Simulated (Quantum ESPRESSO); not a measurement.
## InP (F-43m): Raman and infrared activity

Wanted: vibrational spectra of InP (F-43m) from linear and non-linear response.

Calculated with Quantum ESPRESSO 8.0 development, patched; DFT LDA, scalar-relativistic, plane waves, PseudoDojo norm-conserving pseudopotentials.

**What experiment says.**

“Universal growth of ultra-thin III–V semiconductor single crystals” (2020, pmc:7414113) reports for InP, zinc blende, by Raman, 532 nm excitation (bulk InP reference crystal): Raman mode (TO, bulk) 306 cm⁻¹ [bulk reference spectrum shown in the supplement; assignment to TO implied by order].

This is a report of a sequence of runs, with most program output left out.

The database entry behind the starting cell differs from later determinations by our own check (0.1 to 0.3 % short, probably kX units), so it need not match the best structure at ambient conditions.

### 1. The structure

Symmetry: F-43m, No. 216, cubic system. The conventional cell has a = 5.861 Å, b = 5.861 Å, c = 5.861 Å, α = 90.00°, β = 90.00°, γ = 90.00°. In has 4 P at 2.54 Å nearest. Nearest to P lie 4 In at 2.54 Å. Farther neighbours are not listed.

### 2. A probe with smearing

A cheap run with smearing and empty bands tells whether the crystal has a gap, which decides between fixed occupations and smearing later on.

Contents of probe.in:

```
&CONTROL
  calculation = 'scf'
  prefix      = 'x'
  outdir      = './tmp'
  pseudo_dir  = './pseudo'
  tprnfor     = .true.
  tstress     = .true.
  verbosity   = 'high'
/
&SYSTEM
  ibrav       = 0
  nat         = 2
  ntyp        = 2
  ecutwfc     = 70.0
  occupations = 'smearing'
  smearing    = 'gaussian'
  degauss     = 0.01
/
&ELECTRONS
  conv_thr         = 1.0d-07
  mixing_beta      = 0.7
  electron_maxstep = 100
/
ATOMIC_SPECIES
 In    114.8180  In.upf
 P      30.9738  P.upf
CELL_PARAMETERS angstrom
    -2.930500000    0.000000000    2.930500000
     0.000000000    2.930500000    2.930500000
    -2.930500000    2.930500000    0.000000000
ATOMIC_POSITIONS crystal
 In     0.000000000   0.000000000   0.000000000
 P      0.250000000   0.250000000   0.250000000
K_POINTS automatic
 6 6 6 0 0 0
```

Launch:

```
$ OMP_NUM_THREADS=1 mpirun -n 4 pw.x -nk 4 -in probe.in > probe.out
```

Run time: 6.2 s. Hardware: 4 MPI ranks of Intel Xeon at 2.70GHz, shared host.

Read from the output:

* volume per atom: 25.17 Å³
* pressure: -1.393 GPa
* gap on the k-mesh: 0.4830 eV

A gap of 0.48 eV opens on this mesh, so the crystal is taken as an insulator; the start stands at -1.4 GPa.

### 3. Relaxation

The relaxation runs at a cutoff a fifth above that of the response, since stress converges more slowly with the basis than frequencies do. Forces and stress are brought to rest with tight thresholds.

Contents of relax.in:

```
&CONTROL
  calculation   = 'vc-relax'
  prefix        = 'x'
  outdir        = './tmp'
  pseudo_dir    = './pseudo'
  tprnfor       = .true.
  tstress       = .true.
  forc_conv_thr = 2.0d-05
  etot_conv_thr = 1.0d-07
  nstep         = 40
/
&SYSTEM
  ibrav       = 0
  nat         = 2
  ntyp        = 2
  ecutwfc     = 84
  occupations = 'fixed'
  nbnd        = 11
/
&ELECTRONS
  conv_thr         = 1.0d-11
  mixing_beta      = 0.7
  electron_maxstep = 100
/
&IONS
/
&CELL
  press_conv_thr = 0.2
/
ATOMIC_SPECIES
 In    114.8180  In.upf
 P      30.9738  P.upf
CELL_PARAMETERS angstrom
    -2.930500000    0.000000000    2.930500000
     0.000000000    2.930500000    2.930500000
    -2.930500000    2.930500000    0.000000000
ATOMIC_POSITIONS crystal
 In     0.000000000   0.000000000   0.000000000
 P      0.250000000   0.250000000   0.250000000
K_POINTS automatic
 10 10 10 0 0 0
```

Launch:

```
$ OMP_NUM_THREADS=1 mpirun -n 4 pw.x -nk 4 -in relax.in > relax.out
```

The job ended after 74 s (4 MPI ranks).

Relaxation path:

```csv
step,energy less that of the first step (eV),largest force (eV/Å),pressure (GPa),volume (Å³)
1,0.0000,0.0000,-1.34,50.33
2,-0.0024,0.0000,-0.89,49.99
3,-0.0041,0.0000,-0.18,49.48
4,-0.0042,0.0000,0.00,49.35
5,-0.0042,0.0000,0.00,49.35
6,-0.0042,0.0000,0.00,49.35
```

```csv
"conventional cell, symmetrised",before,after,change
a (Å),5.861,5.823,-0.7 %
b (Å),5.861,5.823,-0.7 %
c (Å),5.861,5.823,-0.7 %
volume (Å³/atom),25.17,24.68,-2.0 %
```

The relaxed structure:

```
In P
1.0
    -2.91129    0.00000    2.91129
     0.00000    2.91129    2.91129
    -2.91129    2.91129    0.00000
In P
1 1
Direct
  0.00000 0.00000 0.00000
  0.25000 0.25000 0.25000
```

The last row of the table of steps is pw.x's closing run on a basis chosen anew for the final cell, so its energy can jump.

Numbers from this step:

```
volume per atom   : 24.68 Å³
pressure          : 0.002 GPa
gap on the k-mesh : 0.5949 eV
```

The volume changes by -2.0 % from the cell with which this run began.

### 4. Self-consistent run for the response

The response is built on this ground state, so it is converged far tighter than an energy would need. With a gap, occupations are fixed, which also allows the response to an electric field.

Contents of scf.in:

```
&CONTROL
  calculation = 'scf'
  prefix      = 'x'
  outdir      = './tmp'
  pseudo_dir  = './pseudo'
  tprnfor     = .true.
  tstress     = .true.
/
&SYSTEM
  ibrav       = 0
  nat         = 2
  ntyp        = 2
  ecutwfc     = 70.0
  occupations = 'fixed'
  nbnd        = 11
/
&ELECTRONS
  conv_thr         = 1.0d-12
  mixing_beta      = 0.7
  electron_maxstep = 100
/
ATOMIC_SPECIES
 In    114.8180  In.upf
 P      30.9738  P.upf
CELL_PARAMETERS angstrom
    -2.911293196    0.000000000    2.911293196
     0.000000000    2.911293196    2.911293196
    -2.911293196    2.911293196    0.000000000
ATOMIC_POSITIONS crystal
 In     0.000000000   0.000000000   0.000000000
 P      0.250000000   0.250000000   0.250000000
K_POINTS automatic
 12 12 12 0 0 0
```

Launch:

```
$ OMP_NUM_THREADS=1 mpirun -n 4 pw.x -nk 4 -in scf.in > scf.out
```

Run time: 24 s. Hardware: 4 MPI ranks.

Numbers from this step:

| Item | Value |
| --- | --- |
| pressure | 0.003000 GPa |
| gap on the k-mesh | 0.5951 eV |

The cell stands at 0.0030 GPa, close enough for phonons.

### 5. Linear response at Γ

At q = 0 one unit cell holds all displacements; symmetry groups them into irreducible representations that are solved one by one. The response to a field gives ε∞ and the Born charges, which polar modes need. Third-order response adds the Raman tensors.

Contents of ph.in:

```
phonons
&INPUTPH
  prefix = 'x'
  outdir = './tmp'
  fildyn = 'g.dyn'
  tr2_ph = 1.0d-18
  epsil  = .true.
  lraman = .true.
  elop   = .true.
/
0.000000000000 0.000000000000 0.000000000000
```

Launch:

```
$ OMP_NUM_THREADS=1 mpirun -n 4 ph.x -nk 4 -in ph.in > ph.out
```

Wall time 24 min (4 MPI ranks).

Read from the output:

| Quantity | Value |
| --- | --- |
| miss of the charge sum rule | 0.02293 e |
| largest acoustic frequency at the zone centre before the sum rule | -0.73 cm⁻¹ |
| highest optical zone-centre mode (no LO-TO term) | 304.2 cm⁻¹ |
| lowest optical zone-centre mode | 304.2 cm⁻¹ |
| mean high-frequency dielectric constant | 13.19 |
| largest Born charge in size (third of the trace) | 2.492 e |

Born charge (rows field, columns displacement), before the sum rule (e), principal values of the symmetric part by kind of site:

```csv
atom,atoms with these values,low,middle,high,mean
In1,1,2.47,2.47,2.47,2.47
P2,1,-2.49,-2.49,-2.49,-2.49
```

In full for In1:

```
2.47 0.00 0.00
0.00 2.47 0.00
0.00 0.00 2.47
```

High-frequency dielectric tensor:

```
13.19  0.00  0.00
 0.00 13.19  0.00
 0.00  0.00 13.19
```

The acoustic modes at Γ come out as far as 0.7 cm⁻¹ from zero, where they should vanish, a small numerical error; the Born charges miss their sum rule by 0.023 e, which is fair.

### 6. Zone-centre analysis

A rigid shift of the crystal must cost nothing, but grids and finite bases break this; the acoustic sum rule is imposed before the matrix is diagonalised again. With Born charges the intensities follow, and the static dielectric tensor.

Contents of dynmat.in:

```
&INPUT
  fildyn = 'g.dyn'
  asr    = 'simple'
  fileig = 'dynmat.eig'
  lperm  = .true.
/
```

Launch:

```
$ dynmat.x -in dynmat.in > dynmat.out
```

Wall time 0.73 s (1 thread).

Read from the output:

| Item | Value |
| --- | --- |
| mean static dielectric constant | 15.91 |

Unit eigenvectors of the mass-weighted matrix after the sum rule; no LO-TO term. Modes at Γ, with each element's share of the kinetic energy:

```csv
mode,frequency (cm⁻¹),symmetry,In %,P %
1,0.0,acoustic,79,21
2,0.0,acoustic,79,21
3,0.0,acoustic,79,21
4,304.2,T2,21,79
5,304.2,T2,21,79
6,304.2,T2,21,79
```

Displacements in mode 5 (304.2 cm⁻¹), the largest set to 1:
```
In1  0.00  0.00 -0.27
P2   0.00  0.00  1.00
```

Degenerate modes summed, no LO-TO term. Infrared lines, with heights relative to the strongest:

```csv
position (cm⁻¹),lines merged,label,"IR intensity, relative"
304,3,T2,100
```

Degenerate modes summed. Lines of the Raman spectrum (strongest = 100):

```csv
position (cm⁻¹),lines merged,label,"Raman activity, relative"
304,3,T2,100
```

Static dielectric tensor (ions relaxed, fixed cell):

```
15.91  0.00  0.00
 0.00 15.91  0.00
 0.00  0.00 15.91
```

The rule moves no optical mode by more than 0.1 cm⁻¹.

### 7. Sum rules set otherwise (asr crystal)

The rule can be imposed in more than one way; the choices should agree where the raw error is small.

Contents of dynmat.in:

```
&INPUT
  fildyn = 'g.dyn'
  asr    = 'crystal'
  fileig = 'dynmat.eig'
  lperm  = .true.
/
```

Launch:

```
$ dynmat.x -in dynmat.in > dynmat.out
```

The job ended after 0.67 s (1 thread).

Zone-centre frequencies as printed; negative means imaginary. Modes:

```csv
mode,frequency (cm⁻¹)
1,0
2,0
3,0
4,304.2
5,304.2
6,304.2
```

Against the first rule no mode moves by more than 0.1 cm⁻¹.

### 8. Sum rules set otherwise: a sum rule for molecules or wires on a crystal

This rule also removes rotations, which suits molecules and not a crystal; it is tried to see the harm.

Contents of dynmat.in:

```
&INPUT
  fildyn = 'g.dyn'
  asr    = 'zero-dim'
  fileig = 'dynmat.eig'
  lperm  = .true.
/
```

Launch:

```
$ dynmat.x -in dynmat.in > dynmat.out
```

The job ended after 0.72 s (1 thread).

The program raised no error, yet the settings are not those of a careful run.

The fault: a sum rule for molecules or wires on a crystal; 2 optical modes are projected out to zero frequency, as if they were rotations, and the static dielectric tensor is spoilt.

For a crystal the rule has to be 'simple' or 'crystal'.

Zone-centre frequencies as printed; negative means imaginary. Modes:

```csv
mode,frequency (cm⁻¹)
1,0
2,0
3,0
4,0
5,0
6,304.2
```

### 9. Modes along a direction of q (1 0 0)

A longitudinal polar mode sets up a macroscopic field that stiffens it; the term hangs on the direction from which q goes to zero.

Contents of dynmat.in:

```
&INPUT
  fildyn = 'g.dyn'
  asr    = 'simple'
  fileig = 'dynmat.eig'
  q(1)   = 1.0
  q(2)   = 0.0
  q(3)   = 0.0
/
```

Launch:

```
$ dynmat.x -in dynmat.in > dynmat.out
```

It took 0.69 s on 1 thread.

Numbers from this step:

```yaml
highest_mode_moved_by_the_lo_to_term: 334.1 cm⁻¹
```

Zone-centre frequencies as printed; negative means imaginary. Modes:

```csv
mode,frequency (cm⁻¹)
1,0
2,0
3,0
4,304.2
5,304.2
6,334.1
```

The field moves one mode, from 304 to 334 cm⁻¹; the others stay.

### 10. Outcome

| Quantity | Value |
| --- | --- |
| space group after relaxation | F-43m |
| volume per atom | 24.7 Å³ |
| gap on the k-mesh | 0.595 eV |
| highest optical zone-centre mode (no LO-TO term) | 304.2 cm⁻¹ |
| highest mode moved by the LO-TO term (probably not converged in the k mesh) | 334.1 cm⁻¹ |
| mean high-frequency dielectric constant (probably not converged in the k mesh) | 13.2 |
| largest Born charge in size (third of the trace) (probably not converged in the k mesh) | 2.49 e |
| mean static dielectric constant (probably not converged in the k mesh) | 15.9 |
| imaginary optical modes at the zone centre (no q mesh in this session) | none |

What this shows: The largest Raman activity of InP (F-43m) lies at 304 cm⁻¹ and the strongest infrared line at 304 cm⁻¹ (transverse modes). At the LDA level the optical modes of InP (F-43m) at the zone centre (no LO-TO term) lie at 304 cm⁻¹. Along the directions run, the highest mode that the macroscopic field moves lies at 334 cm⁻¹. Lattice motion raises the mean dielectric constant from 13.19 to 15.91. The Raman intensities rest on static tensors of the transverse modes; green light lies near or above this gap, where resonance changes them. ε∞, the Born charges and what follows from them are probably not converged in the k mesh. The Lyddane-Sachs-Teller relation holds: (ωLO/ωTO)² is 1.21 and ε₀/ε∞ is 1.21. These are harmonic frequencies at zero temperature: anharmonic shifts and linewidths and thermal expansion are left out. The build is a development version in which the Raman tensors of release 7.5 are mended; dynmat.x leaves out the electro-optic term of LO lines.

Calculation against experiment:

```
                   quantity  measured  LDA PseudoDojo norm-conserving, Quantum ESPRESSO
Raman mode, TO, bulk (cm⁻¹)       306                                      304 (-0.6 %)
```

Measured values from pmc:7414113 (2020).

How well it matches: The Raman mode is off by -0.6 %: good agreement. The grades are ours: good and fair within 3 and 7 % for the Raman mode. For Raman mode the calculation has a static lattice, without zero-point motion or thermal expansion. Limits of convergence are named above.

[Host names and launcher messages were left out of these logs when they were recorded.]

[Logs are printed without paths, hosts, clocks, repeated set-up lines and the standing remarks that a program may print on its own settings, such as how far it seeks lower states.]

[Hosts, paths, dates, database ids (printed as entryN), source tags and the programs' standing remarks are cut or masked in the printed files.]
